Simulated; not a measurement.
# The self-interstitial Mg_i (4-fold void) in MgF2 (P4_2/mnm) at charge +2, part 2 of 2

Wanted: the geometry of Mg_i (4-fold void) at charge +2 in MgF2 (P4_2/mnm), and the states that it brings. We take a cell of 72 host atoms with 1 Mg put in.

Plane-wave PAW DFT, PBEsol; relaxation and single points of a defect supercell at fixed charge in a uniform background.

So far: The starting structure; Relaxation, PBEsol.

**3. Levels and charges at this geometry**

Level of this step: plane-wave PAW DFT, PBEsol; single point of a charged defect supercell on the structure relaxed with PBEsol; PAW set soft_1.

Defect states can disperse in a cell of this size, so the energy is taken again at a 2×2×2 shifted mesh, on the relaxed structure. This run also reports how far each state near the gap is spread.

The sampling is now a 2×2×2 shifted mesh.

Contents of qp2.point/input.yaml:

```yaml
crystal:
  checkpoint: "../qp2.relax.run"
  host: checkpoint
total_charge: 2
basis:
  ecutwfc: 420
  xc_grid: 2
hamiltonian:
  xc: pbesol
  pseudopotentials: { kind: paw, paw: { folder: soft_1 }, xc_functional: pbe }
kpoints:
  mp_grid: { grid: [2, 2, 2], shift: [0.5, 0.5, 0.5] }
scf:
  occupations: { method: fermi_dirac, width: 0.01 }
  max_iter: 60
output:
  forces: true
  eigenvalues: true
  charged_corrections:
    epsilon: [2.03, 2.03, 2.06]
    static_epsilon: [5.73, 5.73, 4.84]
    defect_position: [0.0, 0.25, 0.25]
  eigenstates: { localisation: true }
  populations: true
  band_densities: [{ bands: [v1, v1] }, { bands: [c1, c1] }]
  write_density: true
  write_potential: true
  volumetric_format: npy
checkpoint:
  read: "../qp2.relax.run"
  write: "../qp2.point.run"
  compress: false
  write_wavefunctions: false
  write_every: 100000
```

The run is started by

```console
> dft run input.yaml --threads 8 --pin off --max-ram 15073MiB --backend cpu --events-out ev --progress --plain --runs-dir out
```

Numbers of over 12 decimals in the logs are rounded to 6 here.

Output:

```text
[...]
crystal.checkpoint: the structure is that of <dir>, a `relax` run, at its step 8: its result, under pbesol at a charge of 2 e; 73 atoms read, 0 with a starting moment; crystal.structure_sha256 for this input is
[...]
Crystal: 73 atoms, lattice volume = 791.292 Å³
Basis set: ecut = 420 eV, 15483 PW (Γ), exchange–correlation on 128×128×128 points (8 copies of the dense FFT grid, shifted against one another)
Bands: 365, of which v1, the nominal top of the filled ones, is band 292 counted from 1 (291 counted from 0)
Symmetry: 1 space group operations
[...]
k-points: 4 of 8 (time reversal used)
[...]
SCF iter   3: F=-86356.751052 eV  HF=-86356.751052 eV  |F-HF|=1.06e-8  |Δ(HF+E_count)|=   4.77e-7  Δρ=2.27e-6  dr2=2.00e-8  ethr=1.71e-11  ⟨swp⟩=11.0  Hψ=9704  notcnv=0
SCF 1 converged in 3 iterations: F = -86356.751052 eV  dr2 = 2.00e-8
[...]
SCF converged after 3 iterations
Free energy (F): -86356.751052 eV
[...]
Internal energy: -86356.751052 eV  (E = F + TS)
E sigma→0 (E₀):  -86356.751052 eV
Fermi energy:    6.091943 eV
[...]
--- Forces (eV/Å), atoms counted from 1 ---
  atom   1  Mg    -0.00284700    -0.00100636    -0.00083271
  atom   2  Mg     0.00296496    -0.00133538     0.00042967
  [... 2 atoms left out ...]
  atom   5  F     -0.00089435    -0.00134945     0.00155089
  atom   6  F      0.00297221     0.00140340    -0.00139380
  [... 1 atom left out ...]
  atom   8  Mg     0.00069981    -0.00011420    -0.00268230
  [... 2 atoms left out ...]
  atom  11  F      0.00029864    -0.00314419    -0.00040879
  [... 14 atoms left out ...]
  atom  26  Mg     0.00125294     0.00008693    -0.00198318
  [... 12 atoms left out ...]
  atom  39  F      0.00102115     0.00095482     0.00171183
  atom  40  F     -0.00256622    -0.00026671    -0.00117082
  [... 4 atoms left out ...]
  atom  45  F      0.00122145     0.00247594    -0.00208712
  [... 27 atoms left out ...]
  atom  73  Mg    -0.00123061    -0.00102341    -0.00678360
  max |Σ_I F_I| component: 8.30e-6 eV/Å
[...]
F Makov-Payne    = n/a  (the rows are of the electrons' constant alone; dft place-levels tells what screens the charge)
[...]
--- Band table (eV) ---
[...]
[... further k-points left out ...]
--- Löwdin populations: 73 sites ---
  site symbol       q [e]
     0     Mg      8.3432
     1     Mg      8.3419
  [... 2 atoms left out ...]
     4      F      7.7558
     5      F      7.7528
  [... 1 atom left out ...]
     7     Mg      8.3419
  [... 2 atoms left out ...]
    10      F      7.7558
  [... 14 atoms left out ...]
    25     Mg      8.3419
  [... 12 atoms left out ...]
    38      F      7.7558
    39      F      7.7528
  [... 4 atoms left out ...]
    44      F      7.7558
  [... 27 atoms left out ...]
    72     Mg      8.3644
  spilling = 0.004276 (of n_electrons = 584.000000)
--- Band densities, each state counted as filled ---
  window                                       electrons  max residual (eV)  cut levels
  bands: [v1, v1]                               2.000000             1.1e-9           0
  bands: [c1, c1]                               2.000000             2.5e-4           0
```

Wall time 44 s (8 threads of Arm Neoverse V1, shared host); peak memory 5.2 GiB; 5.7 min of CPU time.

In the SCF lines HF is the Harris–Foulkes energy and dr2 the Hartree energy of the density residual, in eV; the loop may stop once dr2 is under the threshold and the program's other checks hold. Hψ counts applications of the Hamiltonian.

Under PBEsol at a 2×2×2 shifted mesh the largest force component on this structure is 0.01 eV/Å.

From eigenstates.tsv, first k-point; energies on the run's zero. The participation number counts the atoms that a state is spread over, of 73; bands count from 0.

```
spin  band  energy (eV)  occupation  participation  largest share on  share
both   286        2.159        2.00           20.6               F69   0.10
both   287        2.192        2.00           16.9               F35   0.12
both   288        2.221        2.00           18.5               F66   0.09
both   289        2.268        2.00           13.6               F69   0.14
both   290        2.286        2.00           14.2               F33   0.15
both   291        2.462        2.00           21.5               F33   0.09
both   292        9.722        0.00           61.3                F5   0.03
both   293       10.972        0.00           56.4                F6   0.03
both   294       10.984        0.00           55.4               F42   0.03
both   295       11.119        0.00           58.0               F18   0.03
both   296       12.039        0.00           59.7              Mg37   0.03
```

Under PBEsol at the first k-point of a 2×2×2 shifted mesh, the highest filled state is spread over 21 of 73 atoms, and the lowest empty one, 7.26 eV above it, is spread over 61 of 73 atoms.

Löwdin populations of the atoms near the centre, and their excess over far atoms of the same element, which can also hold differences between inequivalent host sites (the log counts sites from 0):

```
atom  distance from the centre (Å)  electrons  excess
Mg73                          0.76      8.364   0.025
 F11                          1.59      7.756  -0.017
 F45                          1.59      7.756  -0.017
  F6                          2.03      7.753  -0.020
 F40                          2.03      7.753  -0.020
  F5                          2.56      7.756  -0.017
 F39                          2.56      7.756  -0.017
Mg26                          2.64      8.342   0.002
```

Smooth density of the highest filled band in the ac plane at fractional y = 0.250, through the centre, with atoms of Mg within 0.45 Å of it.

Ten steps, logarithmic in the rise over the least value, from '0' (-0.11 × 1e-3 Å⁻³) to '9' (6.87 × 1e-3 Å⁻³), each cell a mean:
```
22222222466422356532222222
22222222343322234322222222
22222222234444443222222222
23212222235544441222222232
22222222234433331222222222
22333222455322345432223332
34565224688643578752236653
45776324899754689963257764
35675224798754589863246754
23454223566432356642234443
22222222333333333322222222
22212221235544440222221232
22222222234544442222222232
22222222233333333322222222
22222222455322245532222222
22232222566432356642223322
22332222466432356532223322
22222222344322234322222222
22222222222222222222222222
22222222222222221222222222
22222222222222222222222222
22222222233222233322222222
22332222455432345432223322
22332222566533456642223322
```
Columns run along a (9.3 Å), rows up along c (9.2 Å). Atoms in or near the plane, at fractional coordinates: Mg at (0.29, 0.17), Mg at (0.25, 0.50), Mg at (0.25, 0.83), Mg at (0.71, 0.17), Mg at (0.75, 0.50), Mg at (0.75, 0.83), Mg at (0.00, 0.17).

Smooth density of the lowest empty band in the ac plane at fractional y = 0.250, through the centre, with atoms of Mg within 0.45 Å of it.

Ten steps, logarithmic in the rise over the least value, from '0' (0.04 × 1e-2 Å⁻³) to '9' (1.19 × 1e-2 Å⁻³), each cell a mean:
```
87656777544566654467765578
87777877655566555677887777
77788766666555556666678777
77787676566555566657668777
67777676566555556556667776
66666555555555555555566666
65544555434555543345544456
65311454202455531135420245
65423455323455542245532355
66555555544555554555555566
66676555565555555555567766
77777677566555566657767777
77788666566555566656678777
77778877665566555667788777
87667787644566654567876678
87534677534566653467753368
98534677655677665577752378
98766887777777777678876688
88889987677877787677899888
98899988878888887788899988
87899988778887887787899988
88878887677777777677887788
98645787666677766678863479
87533677544666654467752368
```
Columns run along a (9.3 Å), rows up along c (9.2 Å). Atoms in or near the plane, at fractional coordinates: Mg at (0.29, 0.17), Mg at (0.25, 0.50), Mg at (0.25, 0.83), Mg at (0.71, 0.17), Mg at (0.75, 0.50), Mg at (0.75, 0.83), Mg at (0.00, 0.17).

Electrostatic potential energy in the ac plane at fractional y = 0.250, through the centre, with atoms of Mg within 0.45 Å of it. With pseudopotentials it is smooth inside the atoms' cores, unlike the true potential.

Values in eV, 13 rows by 16 columns, each cell a mean:
```
 10   9   7   3   2   6  10  11  11  10   7   3   2   6   9  10
 11   9   1 -39 -48  -5   8  11  11  10   2 -35 -50  -8   7  11
 11   9   1 -43 -53  -7   8  11  11  10   2 -39 -55 -10   8  11
 11  10   7   2   1   6  10  11  11  11   8   2   0   6  10  11
 11  10   7   6   6   8  10  11  11  11   8   6   5   7  10  11
 11  10   4 -23 -30  -1   9  11  11  10   4 -20 -32  -2   8  11
 11   9  -1 -54 -64 -10   8  11  11   9   0 -49 -66 -14   7  11
 11  10   6  -5  -8   4   9  11  11  10   6  -4  -9   3   9  10
  8   8   5   7   6   8   9  11  11  10   8   6   7   6   7   8
-10   2   5   2  -9  -4   6  10  10   8   0 -11  -1   5   4  -6
-66 -13   3 -14 -66 -49   0   8   9   5 -29 -69 -33   2  -2 -52
-32  -2   4  -3 -31 -20   4   9  10   6  -9 -34 -12   4   2 -22
  6   6   4   6   5   6   9  10  11   9   7   5   6   5   6   6
```
Columns run along a (9.3 Å; values clipped at the 3rd and 97th percentile), rows up along c (9.2 Å). Atoms in or near the plane, at fractional coordinates: Mg at (0.29, 0.17), Mg at (0.25, 0.50), Mg at (0.25, 0.83), Mg at (0.71, 0.17), Mg at (0.75, 0.50), Mg at (0.75, 0.83), Mg at (0.00, 0.17).

From the caveats of place-levels on the PBEsol run of this state at a 2×2×2 shifted mesh, each cut to its opening words:

- charge +2: it parts from the run at its places by a charge that spreads by about 3.1 Å along one vector (1.6 Å or more is wide), by its potential at epsilon [2.03, 2.03, [...]
- charge +2: its displacements don't fall off away from the defect: farther atoms stand 0.057 Å off the host's places

**4. Summary of results**

```json
{
 "charge": "+2",
 "total moment": "none, the run has no spin polarisation",
 "energy gained in the first finished relaxation of this state as set up": "5.47 eV, from the start as set up",
 "largest displacement from the places given at the start": "0.75 Å",
 "neighbours of Mg73": "F 1.88, F 1.88, F 1.99, F 1.99, F 1.99, F 1.99 Å",
 "highest filled state at the first k-point": "spread over 21 of 73 atoms",
 "lowest empty state at the first k-point": "7.26 eV above it, spread over 61 of 73 atoms"
}
```

What this shows: At charge +2 the cell relaxes by 5.47 eV from its start (a figure that depends in part on that start) in its first finished relaxation; after the last one (PBEsol) atoms stand up to 0.75 Å from the places given at the start; at the first k-point the highest filled state is spread over 21 of 73 atoms and the lowest empty one lies 7.26 eV above it. place-levels (PBEsol) holds charge +2 at 0 μB, and puts (+2/+1) at 6.16 eV above the valence top, with a gap of 6.89 eV. The energy fell by 5.474 eV from the randomly displaced start; against the sites as typed, Mg73 ends farthest off, by 0.75 Å, once the mean shift is taken out. Mg73 ends 0.76 Å from where it was put, so the defect's name tells the start alone. Against a neutral run at the same places, place-levels reads the difference in charge as wide (3.09 Å where it is widest against the cell, wide from 1.61 Å); the carrier so read can be that of either run. Keep in mind: PBEsol makes the gap too small and tends to spread out bound carriers.

[Logs are printed without paths, hosts, clocks, repeated set-up lines and the standing remarks that a program may print on its own settings, such as how far it seeks lower states.]

[Hosts, paths, dates, database ids (printed as entryN), source tags and the programs' standing remarks are cut or masked in the printed files.]

[A defect's name tells the site on which it was built; relaxed atoms can leave that site.]

[For some hosts the program warned that the k-mesh of the response run may be too coarse for force constants and the static dielectric constant; such warnings are not shown here.]
